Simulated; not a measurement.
## LaTaN2O (C2/m): converging the G0W0 gap

Aim: see how the G0W0 gap of LaTaN2O (C2/m) on LDA moves with empty bands and screening cutoff, and what each rung costs.

Main program and level: unnamed code; G0W0 on LDA, plane waves, PAW.

Most raw output is cut from this account.

## (1) The structure

The structure is monoclinic, space group C2/m (No. 12). The conventional cell has a = 7.967 Å, b = 8.071 Å, c = 5.735 Å, α = 90.00°, β = 133.64°, γ = 90.00°. La has 7 N at 2.47 to 3.17 Å and 4 O at 2.60 to 3.24 Å nearest. Ta has 2 O at 2.05 Å and 4 N at 2.08 Å nearest. N has 2 Ta at 2.08 Å and 4 La at 2.71 to 2.97 Å nearest. Nearest to N lie 2 Ta at 2.08 Å and 3 La at 2.47 to 3.17 Å. O has 2 Ta at 2.05 Å and 4 La at 2.60 to 3.24 Å nearest. Farther neighbours and most contacts between anions are not listed.

Structure file:

```cif
data_structure
_symmetry_space_group_name_H-M 'P 1'
_symmetry_Int_Tables_number 1
_cell_length_a 5.6703
_cell_length_b 5.6703
_cell_length_c 5.7346
_cell_angle_alpha 119.001
_cell_angle_beta 119.001
_cell_angle_gamma 90.742
_cell_volume 133.42
loop_
_atom_site_label
_atom_site_type_symbol
_atom_site_fract_x
_atom_site_fract_y
_atom_site_fract_z
_atom_site_occupancy
La1 La 0.24957 0.24957 0.50691 1
La2 La 0.75043 0.75043 0.49309 1
Ta3 Ta 0.00000 0.50000 0.00000 1
Ta4 Ta 0.50000 0.00000 0.00000 1
N5 N 0.23120 0.76880 0.50000 1
N6 N 0.32555 0.32555 0.03148 1
N7 N 0.76880 0.23120 0.50000 1
N8 N 0.67445 0.67445 0.96852 1
O9 O 0.81089 0.18911 0.00000 1
O10 O 0.18911 0.81089 0.00000 1
```

The cell and positions are those that the Materials Project relaxed with its own functionals (PBE, PBE+U or r2SCAN), kept fixed. Spin-orbit coupling is left out unless a step names it. The default PAW set here is soft_2. Its files were made with PBE.

## (2) 120 empty bands, screening to 54 eV

Now the one-shot GW correction: screening in the RPA, then the self-energy of the levels asked for.

Contents of input.yaml:

```yaml
crystal:
  lattice:
    - [3.983451, -4.035399, 0.0]
    - [3.983451, 4.035399, 0.0]
    - [-3.95767, 0.0, 4.150066]
  atoms:
    - { symbol: La, position: [0.249566, 0.249566, 0.506906] }
    - { symbol: La, position: [0.750434, 0.750434, 0.493094] }
    - { symbol: Ta, position: [0.0, 0.5, 0.0] }
    - { symbol: Ta, position: [0.5, 0.0, 0.0] }
    - { symbol: "N", position: [0.2312, 0.7688, 0.5] }
    - { symbol: "N", position: [0.325549, 0.325549, 0.031479] }
    - { symbol: "N", position: [0.7688, 0.2312, 0.5] }
    - { symbol: "N", position: [0.674451, 0.674451, 0.968521] }
    - { symbol: O, position: [0.810894, 0.189106, 0.0] }
    - { symbol: O, position: [0.189106, 0.810894, 0.0] }
kpoints:
  mp_grid: { grid: [4, 4, 4] }
hamiltonian:
  xc: lda
scf:
  occupations: { method: fixed }
gw:
  n_empty_bands: 120
  ecut_chi: 54
  qp_bands: [v3, c3]
  qp_kpoints: band_edges
  screening: { model: contour_deformation }
```

Run with:

```bash
$ dft run input.yaml --threads 3 --pin off --max-ram 92160MiB --backend cuda --events-out ev --progress --plain --runs-dir out --devices 1 --max-vram 13GiB
```

Run time: 38 s. Hardware: 1 × NVIDIA H100 80GB HBM3 (shared by 6 runs) with 3 threads of AMD EPYC 7R13 (Zen 3), shared host; peak memory 1.4 GiB.

This step gave:

```
bands summed                                 : 160
RPA ε∞ on this mesh (eigenvalues)            : 8.846, 16.84, 21.61
plane waves in the screening matrix          : 121
q-points in the mesh                         : 64
G0W0 gap on the mesh                         : 1.215 eV
k of the valence top                         : 0, 0, 0
k of the conduction bottom                   : 0, 0, 0
starting gap on the mesh                     : 0.5775 eV
Z at the valence top                         : 0.7394
Z at the conduction bottom                   : 0.7728
least direct G0W0 gap on the computed points : 1.215 eV
```

The gap on the mesh goes from 0.58 eV to 1.21 eV, a correction of +0.64 eV, though a band edge has moved to another state.

## (3) 340 empty bands, screening to 108 eV

Another rung: the empty bands reach about as high as the screening cutoff, so the two stay in balance.

Edit input.yaml of step 2 so:

```diff
@@ -23,4 +23,4 @@
 gw:
-  n_empty_bands: 120
-  ecut_chi: 54
+  n_empty_bands: 340
+  ecut_chi: 108
   qp_bands: [v3, c3]
```

The job ended after 63 s (1 × NVIDIA H100 80GB HBM3 (shared by 6 runs) with 3 threads; peak memory 2.1 GiB).

This step gave:

| Quantity | Value |
| --- | --- |
| bands summed | 380 |
| RPA ε∞ on this mesh (eigenvalues) | 8.729, 16.68, 21.42 |
| plane waves in the screening matrix | 331 |
| q-points in the mesh | 64 |
| G0W0 gap on the mesh | 1.263 eV |
| k of the valence top | 0, 0, 0 |
| k of the conduction bottom | 0, 0, 0 |
| starting gap on the mesh | 0.5775 eV |
| Z at the valence top | 0.7310 |
| Z at the conduction bottom | 0.7667 |
| least direct G0W0 gap on the computed points | 1.263 eV |

Against the run with 4×4×4 mesh, 120 empty bands, screening to 54 eV, the gap moves by +0.05 eV.

## (4) 731 empty bands, screening to 180 eV

Edit input.yaml of step 3 so:

```diff
@@ -23,4 +23,4 @@
 gw:
-  n_empty_bands: 340
-  ecut_chi: 108
+  n_empty_bands: 731
+  ecut_chi: 180.0
   qp_bands: [v3, c3]
```

It took 2.3 min on 1 × NVIDIA H100 80GB HBM3 (shared by 6 runs) with 3 threads; peak memory 4.2 GiB; 4.2 min of CPU time.

Numbers from this step:

```
bands summed                                 : 771
RPA ε∞ on this mesh (eigenvalues)            : 8.709, 16.66, 21.39
plane waves in the screening matrix          : 733
G0W0 gap on the mesh                         : 1.397 eV
k of the valence top                         : -0.5, -0.5, -0.5
k of the conduction bottom                   : 0, 0, 0
starting gap on the mesh                     : 0.5775 eV
least direct G0W0 gap on the computed points : 1.406 eV
```

Against the run with 4×4×4 mesh, 340 empty bands, screening to 108 eV, the gap moves by +0.13 eV.

## (5) Changing the k mesh: 2×2×4 mesh, 340 empty bands, screening to 108 eV

A second mesh at equal bands and cutoff isolates the sampling error. Bands and cutoff differ from the step before, so it is read against an earlier run that matches them.

Edit input.yaml of step 4 so:

```diff
@@ -17,3 +17,3 @@
 kpoints:
-  mp_grid: { grid: [4, 4, 4] }
+  mp_grid: { grid: [2, 2, 4] }
 hamiltonian:
@@ -23,4 +23,4 @@
 gw:
-  n_empty_bands: 731
-  ecut_chi: 180.0
+  n_empty_bands: 340
+  ecut_chi: 108
   qp_bands: [v3, c3]
```

The job ended after 25 s (1 × NVIDIA H100 80GB HBM3 (shared by 6 runs) with 3 threads; peak memory 1.4 GiB).

Numbers from this step:

* bands summed: 380
* RPA ε∞ on this mesh (eigenvalues): 10.79, 22.37, 38.37
* plane waves in the screening matrix: 331
* G0W0 gap on the mesh: 1.163 eV
* k of the valence top: 0, 0, 0
* k of the conduction bottom: 0, 0, 0
* starting gap on the mesh: 0.5385 eV
* least direct G0W0 gap on the computed points: 1.163 eV

Against the run with 4×4×4 mesh, 340 empty bands, screening to 108 eV, the gap moves by −0.10 eV, while the start moved by −0.04 eV.

## (6) Changing the frequency model: 4×4×4 mesh, 731 empty bands, screening to 180 eV, plasmon pole

A plasmon pole stands in for the full frequency dependence of the screening; this run shows what that costs in accuracy. Bands and cutoff differ from the step before, so it is read against an earlier run that matches them.

Edit input.yaml of step 5 so:

```diff
@@ -17,3 +17,3 @@
 kpoints:
-  mp_grid: { grid: [2, 2, 4] }
+  mp_grid: { grid: [4, 4, 4] }
 hamiltonian:
@@ -23,6 +23,6 @@
 gw:
-  n_empty_bands: 340
-  ecut_chi: 108
+  n_empty_bands: 731
+  ecut_chi: 180.0
   qp_bands: [v3, c3]
   qp_kpoints: band_edges
-  screening: { model: contour_deformation }
+  screening: { model: godby_needs }
```

Elapsed: 4.1 min, on 1 × NVIDIA H100 80GB HBM3 (shared by 6 runs) with 3 threads; peak memory 6.5 GiB.

This step gave:

```
bands summed                                 : 771
plasmon-pole fit frequency                   : 28.75 eV
RPA ε∞ on this mesh (eigenvalues)            : 8.709, 16.66, 21.39
plane waves in the screening matrix          : 733
G0W0 gap on the mesh                         : 1.333 eV
k of the valence top                         : 0, 0, 0
k of the conduction bottom                   : 0, 0, 0
starting gap on the mesh                     : 0.5775 eV
least direct G0W0 gap on the computed points : 1.333 eV
```

Against the run with 4×4×4 mesh, 731 empty bands, screening to 180 eV, the gap moves by −0.06 eV.

## (7) Changing the files and raising the bands: 4×4×4 mesh, 1084 empty bands, screening to 234 eV, hard PAW files

Other atomic data (hard PAW) test the pseudisation: the cutoff goes from 420 to 930 eV and the valence electrons from 80 to 108, which opens shells that were frozen. Bands and screening cutoff change too, so the step is no clean test of the files.

Edit input.yaml of step 6 so:

```diff
@@ -20,2 +20,3 @@
   xc: lda
+  pseudopotentials: { kind: paw, source: dft }
 scf:
@@ -23,6 +24,6 @@
 gw:
-  n_empty_bands: 731
-  ecut_chi: 180.0
+  n_empty_bands: 1084
+  ecut_chi: 234.0
   qp_bands: [v3, c3]
   qp_kpoints: band_edges
-  screening: { model: godby_needs }
+  screening: { model: contour_deformation }
```

It took 12 min on 1 × NVIDIA H100 80GB HBM3 (shared by 6 runs) with 3 threads; peak memory 9.9 GiB.

Numbers from this step:

```yaml
bands_summed: 1138
rpa_eps_infinity_on_this_mesh_eigenvalues: 8.721, 16.73, 21.55
plane_waves_in_the_screening_matrix: 1081
g0w0_gap_on_the_mesh: 1.434 eV
k_of_the_valence_top: -0.5, -0.5, -0.5
k_of_the_conduction_bottom: 0, 0, 0
starting_gap_on_the_mesh: 0.5756 eV
least_direct_g0w0_gap_on_the_computed_points: 1.456 eV
```

Against the run with 4×4×4 mesh, 731 empty bands, screening to 180 eV, the gap moves by +0.04 eV.

## (8) Side by side

Times are wall times on 1 × NVIDIA H100 80GB HBM3 (shared by 6 runs) with 3 threads of AMD EPYC 7R13 (Zen 3), shared host, good to a factor of about two.

```
 mesh        files            frequency  bands summed  cutoff (eV)  start (eV)  G0W0 (eV)     time  host memory (GiB)
4×4×4  default PAW  contour deformation           160           54       0.578      1.215     38 s                1.4
4×4×4  default PAW  contour deformation           380          108       0.578      1.263     63 s                2.1
4×4×4  default PAW  contour deformation           771          180       0.578      1.397  2.3 min                4.2
2×2×4  default PAW  contour deformation           380          108       0.538      1.163     25 s                1.4
4×4×4  default PAW         plasmon pole           771          180       0.578      1.333  4.1 min                6.5
4×4×4     hard PAW  contour deformation          1138          234       0.576      1.434   12 min                9.9
```

How the two edges are built up, in eV (the quasiparticle level is the starting level plus Σx plus Σc less Vxc):

```
      run               edge  start      Σx     Σc     Vxc     Z     QP
160 bands        valence top  13.29  -21.89   3.33  -19.27  0.74  13.99
160 bands  conduction bottom  14.05  -13.10  -3.58  -17.83  0.77  15.21
380 bands        valence top  13.29  -21.89   2.84  -19.27  0.73  13.49
380 bands  conduction bottom  14.05  -13.10  -4.03  -17.83  0.77  14.76
771 bands        valence top  13.24  -19.99   2.20  -17.75  0.72  13.20
771 bands  conduction bottom  14.05  -13.10  -4.18  -17.83  0.76  14.60
```

 Where G0W0 reorders the edges (160 bands, 380 bands and 771 bands), the two states listed lie further apart at the start than the starting gap.

## (9) Summary of results

```
160 bands, 54 eV  : 1.215 eV
380 bands, 108 eV : 1.263 eV
771 bands, 180 eV : 1.397 eV
mesh and start    : 4×4×4, LDA
```

What this shows: From 160 to 771 bands the gap moves by +0.18 eV while the time grows 3.7-fold. The states at the edges change along the series or lie close to crossing, so no limit is drawn from it. On the 2×2×4 mesh in place of 4×4×4 the gap differs by −0.10 eV, of which −0.04 eV is already in the start. The plasmon-pole model gives −0.06 eV against contour deformation, 8 % of the correction, and saved no time in this program. With hard PAW files and 1138 bands the gap is 1.43 eV. The 4×4×4 mesh is coarse for this cell (its supercell is 23 Å along the shortest edge). The RPA ε∞ on it, from the LDA start, is 8.71, 16.66 and 21.39; such meshes misread the long-range screening, most where the gap is narrow. Empty 4f levels lie among the conduction bands. Their place in the start is unsure; it enters the screening, and the edge itself where they lie low. The many-body steps are scalar-relativistic: spin-orbit coupling is not in them.

[Paths, hosts, dates, memory and timing lines, banners, echoed tables and standing remarks are left out of the program output.]

[Logs are printed without paths, hosts, clocks, repeated set-up lines and the standing remarks that a program may print on its own settings, such as how far it seeks lower states.]

[Runs of the session that timed out or met a known fault of the program may be left out.]

[Cells called generated may have been cut or substituted from an entry of the Crystallography Open Database or the Materials Project.]

[Hosts, paths, dates, database ids (printed as entryN), source tags and the programs' standing remarks are cut or masked in the printed files.]
